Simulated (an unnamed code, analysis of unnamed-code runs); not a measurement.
**Migration in CaSeO3 (P2_1/c): V_Ca hop (3.8 Å), charge 0**

Wanted: path and barrier of a jump of Ca in CaSeO3 (P2_1/c) at charge 0. The case: V_Ca hop (3.8 Å), in a cell of 40 host atoms with 1 Ca taken out.

Main program and level: unnamed code; plane-wave PAW DFT, r2SCAN; nudged elastic band between two relaxed defect structures.

## (1) Starting point

The cell holds 39 atoms: 7 Ca, 8 Se and 24 O. Its edges and angles: a = 9.334 Å, b = 9.334 Å, c = 8.184 Å, α = 65.5°, β = 114.5°, γ = 86.6°. It derives from CaSeO3 (space group P2_1/c). Nearest the centre at fractional (0.439, 0.439, 0.750): O28 at 1.42 Å, O30 at 1.67 Å, Ca3 at 1.92 Å, O19 at 2.28 Å, Se15 at 2.75 Å, O20 at 2.89 Å, Se10 at 3.03 Å, O32 at 3.04 Å.

The cell's shortest repeat is 8.2 Å.

## (2) Relaxation of the start point, charge 0

A barrier is counted from a minimum, so both ends are relaxed first. Small random displacements break the symmetry of the ideal sites, so that the defect can distort if it gains by it. A width of 0.01 eV lets levels that lie close at the Fermi energy share an electron.

A first try with fixed occupations did not converge, so this run has a small smearing.

Contents of q0.start_smeared/input.yaml:

```yaml
crystal:
  lattice:
    - [6.39837574, 6.79528022, -0.01026838]
    - [-6.39837574, 6.79528022, 0.01026838]
    - [-4.94075515, 0.0, 6.5249436]
  atoms:
    - { symbol: Ca, position: [0.3608041, 0.5109221, 0.12442367] }
    - { symbol: Ca, position: [0.8608041, 0.0109221, 0.12442367] }
    - { symbol: Ca, position: [0.2390779, 0.3891959, 0.62442367] }
    - { symbol: Ca, position: [0.7390779, 0.8891959, 0.62442367] }
    - { symbol: Ca, position: [0.2609221, 0.1108041, 0.37557633] }
    - { symbol: Ca, position: [0.7609221, 0.6108041, 0.37557633] }
    - { symbol: Ca, position: [0.1391959, 0.9890779, 0.87557633] }
    - { symbol: Se, position: [0.49135187, 0.84622359, 0.90235794] }
    - { symbol: Se, position: [0.99135187, 0.34622359, 0.90235794] }
    - { symbol: Se, position: [0.40377641, 0.75864813, 0.40235794] }
    - { symbol: Se, position: [0.90377641, 0.25864813, 0.40235794] }
    - { symbol: Se, position: [0.09622359, 0.74135187, 0.59764206] }
    - { symbol: Se, position: [0.59622359, 0.24135187, 0.59764206] }
    - { symbol: Se, position: [0.00864813, 0.65377641, 0.09764206] }
    - { symbol: Se, position: [0.50864813, 0.15377641, 0.09764206] }
    - { symbol: O, position: [0.0095043, 0.40659436, 0.68710342] }
    - { symbol: O, position: [0.5095043, 0.90659436, 0.68710342] }
    - { symbol: O, position: [0.15659436, 0.7595043, 0.81289658] }
    - { symbol: O, position: [0.65659436, 0.2595043, 0.81289658] }
    - { symbol: O, position: [0.38566368, 0.29972367, 0.48099385] }
    - { symbol: O, position: [0.88566368, 0.79972367, 0.48099385] }
    - { symbol: O, position: [0.34340564, 0.7404957, 0.18710342] }
    - { symbol: O, position: [0.84340564, 0.2404957, 0.18710342] }
    - { symbol: O, position: [0.11943843, 0.90852522, 0.43075267] }
    - { symbol: O, position: [0.61943843, 0.40852522, 0.43075267] }
    - { symbol: O, position: [0.4904957, 0.09340564, 0.31289658] }
    - { symbol: O, position: [0.9904957, 0.59340564, 0.31289658] }
    - { symbol: O, position: [0.38056157, 0.59147478, 0.56924733] }
    - { symbol: O, position: [0.88056157, 0.09147478, 0.56924733] }
    - { symbol: O, position: [0.45027633, 0.36433632, 0.98099385] }
    - { symbol: O, position: [0.95027633, 0.86433632, 0.98099385] }
    - { symbol: O, position: [0.34147478, 0.13056157, 0.93075267] }
    - { symbol: O, position: [0.84147478, 0.63056157, 0.93075267] }
    - { symbol: O, position: [0.11433632, 0.20027633, 0.51900615] }
    - { symbol: O, position: [0.61433632, 0.70027633, 0.51900615] }
    - { symbol: O, position: [0.04972367, 0.13566368, 0.01900615] }
    - { symbol: O, position: [0.54972367, 0.63566368, 0.01900615] }
    - { symbol: O, position: [0.15852522, 0.36943843, 0.06924733] }
    - { symbol: O, position: [0.65852522, 0.86943843, 0.06924733] }
basis:
  ecutwfc: 500
  xc_grid: 2
hamiltonian:
  xc: r2scan
kpoints:
  mp_grid: { grid: [1, 1, 1] }
scf:
  occupations: { method: fermi_dirac, width: 0.01 }
  max_iter: 80
output:
  forces: true
relax:
  f_tol: 0.02
  max_steps: 70
  random_displacement: { amplitude: 0.03, seed: 6800 }
```

Run with:

```
$ dft run input.yaml --threads 4 --pin off --max-ram 7536MiB --backend cpu --events-out ev --progress --plain --runs-dir out
```

Numbers of over 12 decimals in the logs are rounded to 6 here.

Output:

```text
[... repeated set-up lines and file paths are left out, and long positions are rounded to six places ...]
The last accepted step is kept in <dir> (removed where the run ends without a failure and the disk answers)
Engine: dft, aarch64-unknown-linux-gnu
Pseudopotentials: kind: paw
Pseudopotential: Ca, paw, valence charge 10, recommended cutoff 500 eV (meta_gga), Ca.paw
Pseudopotential: Se, paw, valence charge 16, recommended cutoff 500 eV (meta_gga), Se.paw
Pseudopotential: O, paw, valence charge 6, recommended cutoff 500 eV (meta_gga), O.paw
Functional definition: r2SCAN
  parameter k0 = 0.174
  parameter k1 = 0.065
  parameter a1 = 4.9479
  exchange = r2scan_x(k0 = k0, k1 = k1, a1 = a1)
  correlation = r2scan_c
Crystal: 39 atoms, lattice volume = 566.703 Å³
Basis set: ecut = 500 eV, 14363 PW (Γ), exchange–correlation on 144×144×120 points (8 copies of the dense FFT grid, shifted against one another)
Bands: 210, of which v1, the nominal top of the filled ones, is band 171 counted from 1 (170 counted from 0)
Symmetry: 1 space group operations
k-points: 1
Non-local potential: Ca, projectors of the file, l = 0: 3, l = 1: 2, l = 2: 2
Non-local potential: Se, projectors of the file, l = 0: 2, l = 1: 2, l = 2: 3, l = 3: 1
Non-local potential: O, projectors of the file, l = 0: 2, l = 1: 2, l = 2: 1
PAW form: soft (Blöchl's): semilocal exchange-correlation on the pseudo side does not see the compensation charge
PAW frozen core: Ca, regenerated for the run's functional (the file was generated under x = pbe(κ = 0.804, μ = 0.219515), c = pbe(β = 0.066725))
PAW frozen core: Se, regenerated for the run's functional (the file was generated under x = pbe(κ = 0.804, μ = 0.219515), c = pbe(β = 0.066725))
PAW frozen core: O, regenerated for the run's functional (the file was generated under x = pbe(κ = 0.804, μ = 0.219515), c = pbe(β = 0.066725))
PAW one-centre angular grid: Ca, 302 points (default); XC on 160 Gauss nodes
PAW one-centre angular grid: Se, 590 points (default); XC on 160 Gauss nodes
PAW one-centre angular grid: O, 302 points (default); XC on 160 Gauss nodes
Initial density: superposition of atomic densities (neutral atoms: chi_scale 0, normalization atom), corrected by the library's trained network
Initial wavefunctions: pseudopotential atomic-orbital guess
Functional: x = r2scan, c = r2scan; τ floored in thin density (d = 2e-4 eV/Å³)
SCF iter   1: F=—  HF=-70229.792046 eV  |F-HF|=—  |Δ(HF+E_count)|=         —  Δρ=2.43e-2  dr2=4.78e0  dr2_τ=1.92e0  ethr=1.77e-3  ⟨swp⟩=6.0  Hψ=864  notcnv=0  defer=20
preconditioner: auto → Resta (q_TF=auto, 2.508 Å⁻¹)  ε∞=3.3  [insulator: Δε(μ)=0.128 eV  Ē_g=16.030 eV  σ=0.010 eV  W_gap=1.00  n_scr=150 (ndim 8)  ℏωp=24.6 eV  f_vac=0.078  D(μ)=0.68/eV (n_scr^D=0)  ε∞_Penn≈3.3]
SCF iter   2: F=—  HF=-70231.600410 eV  |F-HF|=—  |Δ(HF+E_count)|=    1.81e0  Δρ=3.30e-2  dr2=7.60e0  dr2_τ=6.82e-1  ethr=1.40e-3  ⟨swp⟩=3.0  Hψ=379  notcnv=0  defer=32
SCF iter   3: F=—  HF=-70230.689978 eV  |F-HF|=—  |Δ(HF+E_count)|=   9.10e-1  Δρ=2.18e-2  dr2=3.83e0  dr2_τ=1.58e-1  ethr=1.40e-3  ⟨swp⟩=3.0  Hψ=283  notcnv=0  defer=32
SCF iter   4: F=—  HF=-70230.428380 eV  |F-HF|=—  |Δ(HF+E_count)|=   2.62e-1  Δρ=1.83e-2  dr2=2.85e0  dr2_τ=9.88e-2  ethr=1.12e-3  ⟨swp⟩=2.0  Hψ=233  notcnv=0  defer=19
automatic band count: iteration 4 solves 198 bands in place of 210: the levels show a gap, and the empty bands left out lie too high to hold charge; the band table lists the bands solved (type scf.n_extra_bands for more)
SCF iter   5: F=—  HF=-70230.562039 eV  |F-HF|=—  |Δ(HF+E_count)|=   1.34e-1  Δρ=2.03e-2  dr2=3.37e0  dr2_τ=1.27e-1  ethr=8.34e-4  ⟨swp⟩=6.0  Hψ=199  notcnv=0  defer=19
SCF iter   6: F=—  HF=-70230.380763 eV  |F-HF|=—  |Δ(HF+E_count)|=   1.81e-1  Δρ=1.48e-2  dr2=1.80e0  dr2_τ=2.76e-2  ethr=8.34e-4  ⟨swp⟩=1.0  Hψ=228  notcnv=0  defer=19
SCF iter   7: F=—  HF=-70230.287547 eV  |F-HF|=—  |Δ(HF+E_count)|=   9.32e-2  Δρ=5.93e-3  dr2=2.89e-1  dr2_τ=1.85e-2  ethr=5.28e-4  ⟨swp⟩=2.0  Hψ=182  notcnv=0  defer=20
SCF iter   8: F=—  HF=-70230.268030 eV  |F-HF|=—  |Δ(HF+E_count)|=   1.95e-2  Δρ=4.20e-3  dr2=1.52e-1  dr2_τ=5.53e-3  ethr=8.46e-5  ⟨swp⟩=5.0  Hψ=423  notcnv=0  defer=33
automatic band count: iteration 8 solves 210 bands in place of 198: the levels no longer show a gap clear of their residuals, so the SCF keeps every band
SCF iter   9: F=—  HF=-70230.278220 eV  |F-HF|=—  |Δ(HF+E_count)|=   1.02e-2  Δρ=8.58e-3  dr2=6.22e-1  dr2_τ=2.08e-2  ethr=4.43e-5  ⟨swp⟩=2.0  Hψ=247  notcnv=0  defer=33  recentre
SCF iter  10: F=—  HF=-70230.268418 eV  |F-HF|=—  |Δ(HF+E_count)|=   9.80e-3  Δρ=3.81e-3  dr2=1.28e-1  dr2_τ=5.17e-3  ethr=4.43e-5  ⟨swp⟩=2.0  Hψ=182  notcnv=0  defer=33
SCF iter  11: F=—  HF=-70230.267248 eV  |F-HF|=—  |Δ(HF+E_count)|=   1.17e-3  Δρ=4.21e-3  dr2=1.54e-1  dr2_τ=8.05e-3  ethr=3.73e-5  ⟨swp⟩=2.0  Hψ=182  notcnv=0  defer=33
SCF iter  12: F=—  HF=-70230.267316 eV  |F-HF|=—  |Δ(HF+E_count)|=   6.78e-5  Δρ=4.31e-3  dr2=1.62e-1  dr2_τ=2.00e-3  ethr=3.73e-5  ⟨swp⟩=1.0  Hψ=177  notcnv=0  defer=33
SCF iter  13: F=—  HF=-70230.264358 eV  |F-HF|=—  |Δ(HF+E_count)|=   2.96e-3  Δρ=1.27e-3  dr2=1.41e-2  dr2_τ=1.39e-4  ethr=3.73e-5  ⟨swp⟩=1.0  Hψ=177  notcnv=0  defer=33
SCF iter  14: F=—  HF=-70230.264164 eV  |F-HF|=—  |Δ(HF+E_count)|=   1.94e-4  Δρ=5.77e-4  dr2=2.80e-3  dr2_τ=1.45e-4  ethr=4.11e-6  ⟨swp⟩=1.0  Hψ=177  notcnv=0  defer=33
SCF iter  15: F=—  HF=-70230.264382 eV  |F-HF|=—  |Δ(HF+E_count)|=   2.18e-4  Δρ=1.20e-4  dr2=8.87e-5  dr2_τ=9.55e-6  ethr=8.19e-7  ⟨swp⟩=1.0  Hψ=210  notcnv=0  defer=33
SCF iter  16: F=-70230.264381 eV  HF=-70230.264380 eV  |F-HF|=8.48e-7  |Δ(HF+E_count)|=   1.79e-6  Δρ=4.27e-5  dr2=6.73e-6  dr2_τ=7.95e-7  ethr=2.92e-9  ⟨swp⟩=3.0  Hψ=630  notcnv=0
SCF 1 converged in 16 iterations: F = -70230.264381 eV  dr2 = 6.73e-6
  greatest PAW one-centre occupation: 1.000 electrons in one spin orbital (limit 2), on the Se atom at site 11 (counted from 0), in its partial waves of l = 2
relax step   1: F+E_penalty+E_count = -70230.26438128 eV  Δ(F+E_penalty+E_count) = +0.000e0 eV  max|allowed force component| = 3.087e0 eV/Å  Δτ_max = 0.0000 Å  (16 SCF iters, dr2 threshold 1.00e-5 eV, accepted)
[... the SCF cycles and remarks between the steps are left out from here to the last step ...]
relax step   2: F+E_penalty+E_count = -70231.25532846 eV  Δ(F+E_penalty+E_count) = -9.909e-1 eV  max|allowed force component| = 1.170e0 eV/Å  Δτ_max = 0.1949 Å  (14 SCF iters, dr2 threshold 1.00e-4 eV, accepted)
[...]
SCF iter   2: F=—  HF=-70231.625092 eV  |F-HF|=—  |Δ(HF+E_count)|=   3.70e-3  Δρ=3.44e-3  dr2=1.12e-1  dr2_τ=6.12e-3  ethr=1.01e-5  ⟨swp⟩=2.0  Hψ=237  notcnv=0  defer=17
SCF iter   3: F=—  HF=-70231.623031 eV  |F-HF|=—  |Δ(HF+E_count)|=   2.06e-3  Δρ=4.77e-4  dr2=2.10e-3  dr2_τ=1.03e-4  ethr=1.01e-5  ⟨swp⟩=3.0  Hψ=191  notcnv=0  defer=17
SCF iter   4: F=—  HF=-70231.622965 eV  |F-HF|=—  |Δ(HF+E_count)|=   6.63e-5  Δρ=1.23e-4  dr2=1.20e-4  dr2_τ=3.44e-6  ethr=6.13e-7  ⟨swp⟩=1.0  Hψ=181  notcnv=0  defer=17
SCF iter   5: F=—  HF=-70231.622959 eV  |F-HF|=—  |Δ(HF+E_count)|=   6.19e-6  Δρ=7.91e-5  dr2=4.94e-5  dr2_τ=1.12e-6  ethr=3.52e-8  ⟨swp⟩=2.0  Hψ=269  notcnv=0  defer=17
SCF iter   6: F=—  HF=-70231.623210 eV  |F-HF|=—  |Δ(HF+E_count)|=   2.51e-4  Δρ=5.41e-5  dr2=2.30e-5  dr2_τ=7.30e-7  ethr=1.44e-8  ⟨swp⟩=2.0  Hψ=287  notcnv=0  defer=17
SCF iter   7: F=—  HF=-70231.623208 eV  |F-HF|=—  |Δ(HF+E_count)|=   2.51e-6  Δρ=2.15e-5  dr2=3.03e-6  dr2_τ=1.22e-7  ethr=6.72e-9  ⟨swp⟩=2.0  Hψ=251  notcnv=0  defer=17
SCF iter   8: F=—  HF=-70231.623207 eV  |F-HF|=—  |Δ(HF+E_count)|=   2.55e-7  Δρ=9.88e-6  dr2=6.52e-7  dr2_τ=2.54e-8  ethr=8.87e-10  ⟨swp⟩=2.0  Hψ=305  notcnv=0  defer=17
SCF iter   9: F=—  HF=-70231.623207 eV  |F-HF|=—  |Δ(HF+E_count)|=   5.86e-8  Δρ=7.51e-6  dr2=4.66e-7  dr2_τ=9.84e-9  ethr=1.91e-10  ⟨swp⟩=2.0  Hψ=331  notcnv=0  defer=17
SCF iter  10: F=-70231.623207 eV  HF=-70231.623207 eV  |F-HF|=6.07e-8  |Δ(HF+E_count)|=   3.99e-8  Δρ=3.14e-6  dr2=7.37e-8  dr2_τ=1.93e-9  ethr=2.92e-11  ⟨swp⟩=3.0  Hψ=596  notcnv=0
SCF 9 converged in 10 iterations: F = -70231.623207 eV  dr2 = 7.37e-8
relax step   9: F+E_penalty+E_count = -70231.62320714 eV  Δ(F+E_penalty+E_count) = -4.274e-4 eV  max|allowed force component| = 1.550e-2 eV/Å  Δτ_max = 0.0085 Å  (10 SCF iters, accepted)
SCF converged after 10 iterations
the last check of whether an eigenvalue changes by more than its tolerance under the output density was not made (final_scf_spared)
Free energy (F): -70231.623207 eV
Harris-Foulkes:  -70231.623207 eV  (|F-HF|=6.07e-8)
Internal energy: -70231.615904 eV  (E = F + TS)
E sigma→0 (E₀):  -70231.619555 eV
Entropy (-TS):   -0.007304 eV (-0.187 meV/atom)
Fermi energy:    5.529911 eV
--- Per-component energies (eV) ---
  E_band       = -4983.484037
  E_kinetic    = 7114.582785
  E_local      = -36383.790205  (includes V_loc(G=0)·N_el)
  E_nonlocal   = -3113.019957
  E_hartree    = 15793.299537
  E_xc         = -3496.875458
  E_vxc        = -4745.214816  (∫ρ·V_xc dr)
  E_paw        = -25331.023260  (= ΣΔE_a)
  E_vpaw       = 260.741494  (= ΣTr[D̂ρ^β])
  E_aug_tail   = 0.022812  (compensation charges beyond the density's cutoff)
  E_vtau       = 296.591540  (kinetic-family band-sum trace: ∫τ·v_τ [+ j·A + Jᵃ·Aᵃ] dr)
  E_ewald      = -24798.382757
  E_core_change = -16.429401  (= ΣΔE_core)
  E_smearing   = -0.007304  (= −TS)
  E_closure    = 0.000000  (closes the sum)
  Σ components = -70231.623207   (vs F -70231.623207, Δ=0.00e0)
--- Forces (eV/Å), atoms counted from 1 ---
  atom   1  Ca    -0.00192891     0.00349529     0.00035091
  atom   2  Ca     0.00061693     0.00271004    -0.00343161
  atom   3  Ca     0.00399581     0.00082616    -0.00340912
  atom   4  Ca     0.00630681    -0.00257302     0.00097207
  atom   5  Ca    -0.00350235    -0.00369811     0.00477053
  atom   6  Ca    -0.00214999     0.00473913    -0.00012152
  atom   7  Ca    -0.00150006    -0.00270368    -0.00152498
  atom   8  Se    -0.00858136     0.00274028     0.00558295
  atom   9  Se     0.00431875     0.00157512    -0.00384848
  atom  10  Se    -0.00576343    -0.00551327    -0.00252513
  atom  11  Se     0.00309733    -0.00545751    -0.00206797
  atom  12  Se    -0.00612014    -0.00356372    -0.01116858
  atom  13  Se    -0.01274427     0.01065338     0.00047369
  atom  14  Se     0.01289014     0.00612081     0.01550212
  atom  15  Se     0.00027237     0.00136146    -0.00654472
  atom  16  O     -0.00427226    -0.00293819     0.00305022
  atom  17  O      0.00664165     0.00365071    -0.00606669
  atom  18  O     -0.00154352    -0.00183396     0.00169009
  atom  19  O      0.00386603    -0.00121011    -0.00929913
  atom  20  O     -0.00316379     0.00044708     0.00501887
  atom  21  O      0.00028819    -0.00008480     0.00390224
  atom  22  O      0.00449434     0.00290740     0.00770036
  atom  23  O     -0.00054866     0.00237834     0.00284753
  atom  24  O      0.00392826    -0.00196727    -0.00182564
  atom  25  O      0.00298615    -0.00441870    -0.00115440
  atom  26  O      0.00656472    -0.00228410    -0.00004367
  atom  27  O     -0.00114190    -0.00260655    -0.00318016
  atom  28  O     -0.00097029    -0.00355792    -0.00115077
  atom  29  O      0.00027557    -0.00202583     0.00467159
  atom  30  O      0.00474644    -0.00201435     0.00083029
  atom  31  O     -0.00785232    -0.00021458    -0.00627330
  atom  32  O     -0.00414979     0.00086559    -0.00027355
  atom  33  O     -0.00219803    -0.00079784    -0.00146412
  atom  34  O      0.00280605     0.00370157     0.00190507
  atom  35  O      0.00404886     0.00167503    -0.00132016
  atom  36  O     -0.00006379    -0.00023972     0.00168922
  atom  37  O     -0.00024778     0.00082105     0.00014932
  atom  38  O     -0.00234018    -0.00197703    -0.00146247
  atom  39  O     -0.00149186     0.00098741     0.00705000
  max |Σ_I F_I| component: 1.30e-4 eV/Å
--- Relaxed structure (9 steps of the walk, 7 accepted, 0 SCFs on fresh bases) ---
  F+E_penalty+E_count = -70231.62320714 eV   max|allowed force component| = 1.550e-2 eV/Å
  atoms:
    - { symbol: Ca, position: [0.353079, 0.519452, 0.110389] }
    - { symbol: Ca, position: [0.868405, 0.004722, 0.127581] }
    - { symbol: Ca, position: [0.239830, 0.385652, 0.640516] }
    - { symbol: Ca, position: [0.739139, 0.881878, 0.621563] }
    - { symbol: Ca, position: [0.246683, 0.118385, 0.368085] }
    - { symbol: Ca, position: [0.767499, 0.608382, 0.367658] }
    - { symbol: Ca, position: [0.134048, 0.998672, 0.874762] }
    - { symbol: Se, position: [0.496284, 0.856785, 0.905513] }
    - { symbol: Se, position: [0.979865, 0.354377, 0.900992] }
    - { symbol: Se, position: [0.416198, 0.735118, 0.418555] }
    - { symbol: Se, position: [0.903358, 0.251658, 0.398588] }
    - { symbol: Se, position: [0.104530, 0.738744, 0.601535] }
    - { symbol: Se, position: [0.584762, 0.245352, 0.581384] }
    - { symbol: Se, position: [0.009511, 0.657668, 0.092543] }
    - { symbol: Se, position: [0.503293, 0.158671, 0.102189] }
    - { symbol: O, position: [0.006047, 0.413720, 0.689945] }
    - { symbol: O, position: [0.517208, 0.925273, 0.690862] }
    - { symbol: O, position: [0.155463, 0.770306, 0.805860] }
    - { symbol: O, position: [0.659319, 0.229586, 0.812001] }
    - { symbol: O, position: [0.377570, 0.302024, 0.475359] }
    - { symbol: O, position: [0.894875, 0.799369, 0.477584] }
    - { symbol: O, position: [0.330985, 0.748766, 0.183987] }
    - { symbol: O, position: [0.883103, 0.207271, 0.215289] }
    - { symbol: O, position: [0.137934, 0.895344, 0.433804] }
    - { symbol: O, position: [0.608968, 0.417710, 0.425682] }
    - { symbol: O, position: [0.480113, 0.086641, 0.316882] }
    - { symbol: O, position: [0.998226, 0.593119, 0.313780] }
    - { symbol: O, position: [0.396763, 0.561414, 0.567818] }
    - { symbol: O, position: [0.868736, 0.094400, 0.567741] }
    - { symbol: O, position: [0.426893, 0.363875, 0.984588] }
    - { symbol: O, position: [0.955593, 0.867935, 0.984129] }
    - { symbol: O, position: [0.348018, 0.121205, 0.936623] }
    - { symbol: O, position: [0.843819, 0.636499, 0.928474] }
    - { symbol: O, position: [0.114446, 0.195707, 0.542068] }
    - { symbol: O, position: [0.616664, 0.708221, 0.490065] }
    - { symbol: O, position: [0.049182, 0.142946, 0.018192] }
    - { symbol: O, position: [0.540731, 0.650676, 0.024911] }
    - { symbol: O, position: [0.146118, 0.379347, 0.070046] }
    - { symbol: O, position: [0.665232, 0.873843, 0.076320] }
```

Wall time 62 s (4 threads of Arm Neoverse V2, shared host); peak memory 0.94 GiB; 3.9 min of CPU time.

Relaxation path:

```tsv
step	energy less that of the first step (eV)	largest force component (eV/Å)
1	0.0000	3.0873
2	-0.9909	1.1698
3	-1.2910	0.2521
4	-1.2578	0.3923
5	-1.3431	0.1162
6	-1.3368	0.2468
7	-1.3571	0.0342
8	-1.3584	0.0290
9	-1.3588	0.0155
```

Relaxation steps 4, 6 were tried and not accepted.

The atoms that moved most (Å, from the sites as typed, ahead of the random displacement, the mean shift of all atoms taken out):

```tsv
atom	dx	dy	dz	length
O23	0.327	0.044	0.180	0.376
O28	0.303	-0.094	-0.013	0.317
O19	0.213	-0.184	-0.009	0.282
O30	-0.165	-0.162	0.020	0.232
O35	0.107	0.070	-0.192	0.231
O17	-0.089	0.180	0.021	0.202
Se10	0.150	-0.075	0.102	0.196
O24	0.187	0.037	0.016	0.191
```

The relaxed structure:

```xyz
39
Lattice="6.3984 6.7953 -0.0103 -6.3984 6.7953 0.0103 -4.9408 0.0000 6.5249" Properties=species:S:1:pos:R:3 pbc="T T T"
Ca   -1.6099    5.9291    0.7220
Ca    4.8958    5.9331    0.8236
Ca   -4.0977    4.2503    4.1808
Ca   -3.9843   11.0153    4.0571
Ca   -0.9977    2.4807    2.4004
Ca   -0.7984    9.3495    2.3973
Ca   -9.8542    7.6971    5.7167
Se   -6.7805    9.1945    5.9121
Se   -0.4495    9.0665    5.8725
Se   -4.1085    7.8235    2.7343
Se    2.2005    7.8487    2.5941
Se   -7.0300    5.7303    3.9315
Se   -0.7008    5.6409    3.7900
Se   -4.6044    4.5337    0.6105
Se    1.7001    4.4982    0.6632
O    -6.0173    2.8524    4.5060
O    -6.0243    9.8021    4.5120
O    -7.9156    6.2909    5.2645
O    -1.2623    6.0404    5.2938
O    -1.8653    4.6180    3.1009
O    -1.7485   11.5129    3.1152
O    -3.5822    7.3372    1.2048
O     3.2605    7.4094    1.3978
O    -6.9895    7.0214    2.8383
O    -0.8795    6.9766    2.7756
O     0.9519    3.8513    2.0636
O     1.0417   10.8136    2.0432
O    -3.8589    6.5111    3.7067
O     2.1494    6.5448    3.6965
O    -4.4614    5.3735    6.4237
O    -4.3015   12.3914    6.4205
O    -3.1764    3.1885    6.1091
O    -3.2609   10.0592    6.0561
O    -3.1982    2.1076    3.5378
O    -3.0071    9.0030    3.1986
O    -0.6898    1.3056    0.1197
O    -0.8265    8.0959    0.1637
O    -1.8384    3.5707    0.4594
O    -1.7118   10.4584    0.5001
```

Neighbours of Ca3 at the end:

```tsv
atom	distance (Å)
O28	2.322
O32	2.386
O16	2.397
O34	2.411
O27	2.483
O20	2.507
O30	2.535
Se15	3.137
```

This step gave:

| Quantity | Value |
| --- | --- |
| free energy | -70231.6232 eV |
| smearing term TS | 0.007304 eV |
| largest move from the ideal geometry of this structure, a common shift of the far atoms taken out | 0.3764 Å |

The relaxation gained 1.359 eV and ended with a largest force component of 0.016 eV/Å.

(Part 1 of 3 ends here.)

[Logs are printed without paths, hosts, clocks, repeated set-up lines and the standing remarks that a program may print on its own settings, such as how far it seeks lower states.]

[Hosts, paths, dates, database ids (printed as entryN), source tags and the programs' standing remarks are cut or masked in the printed files.]
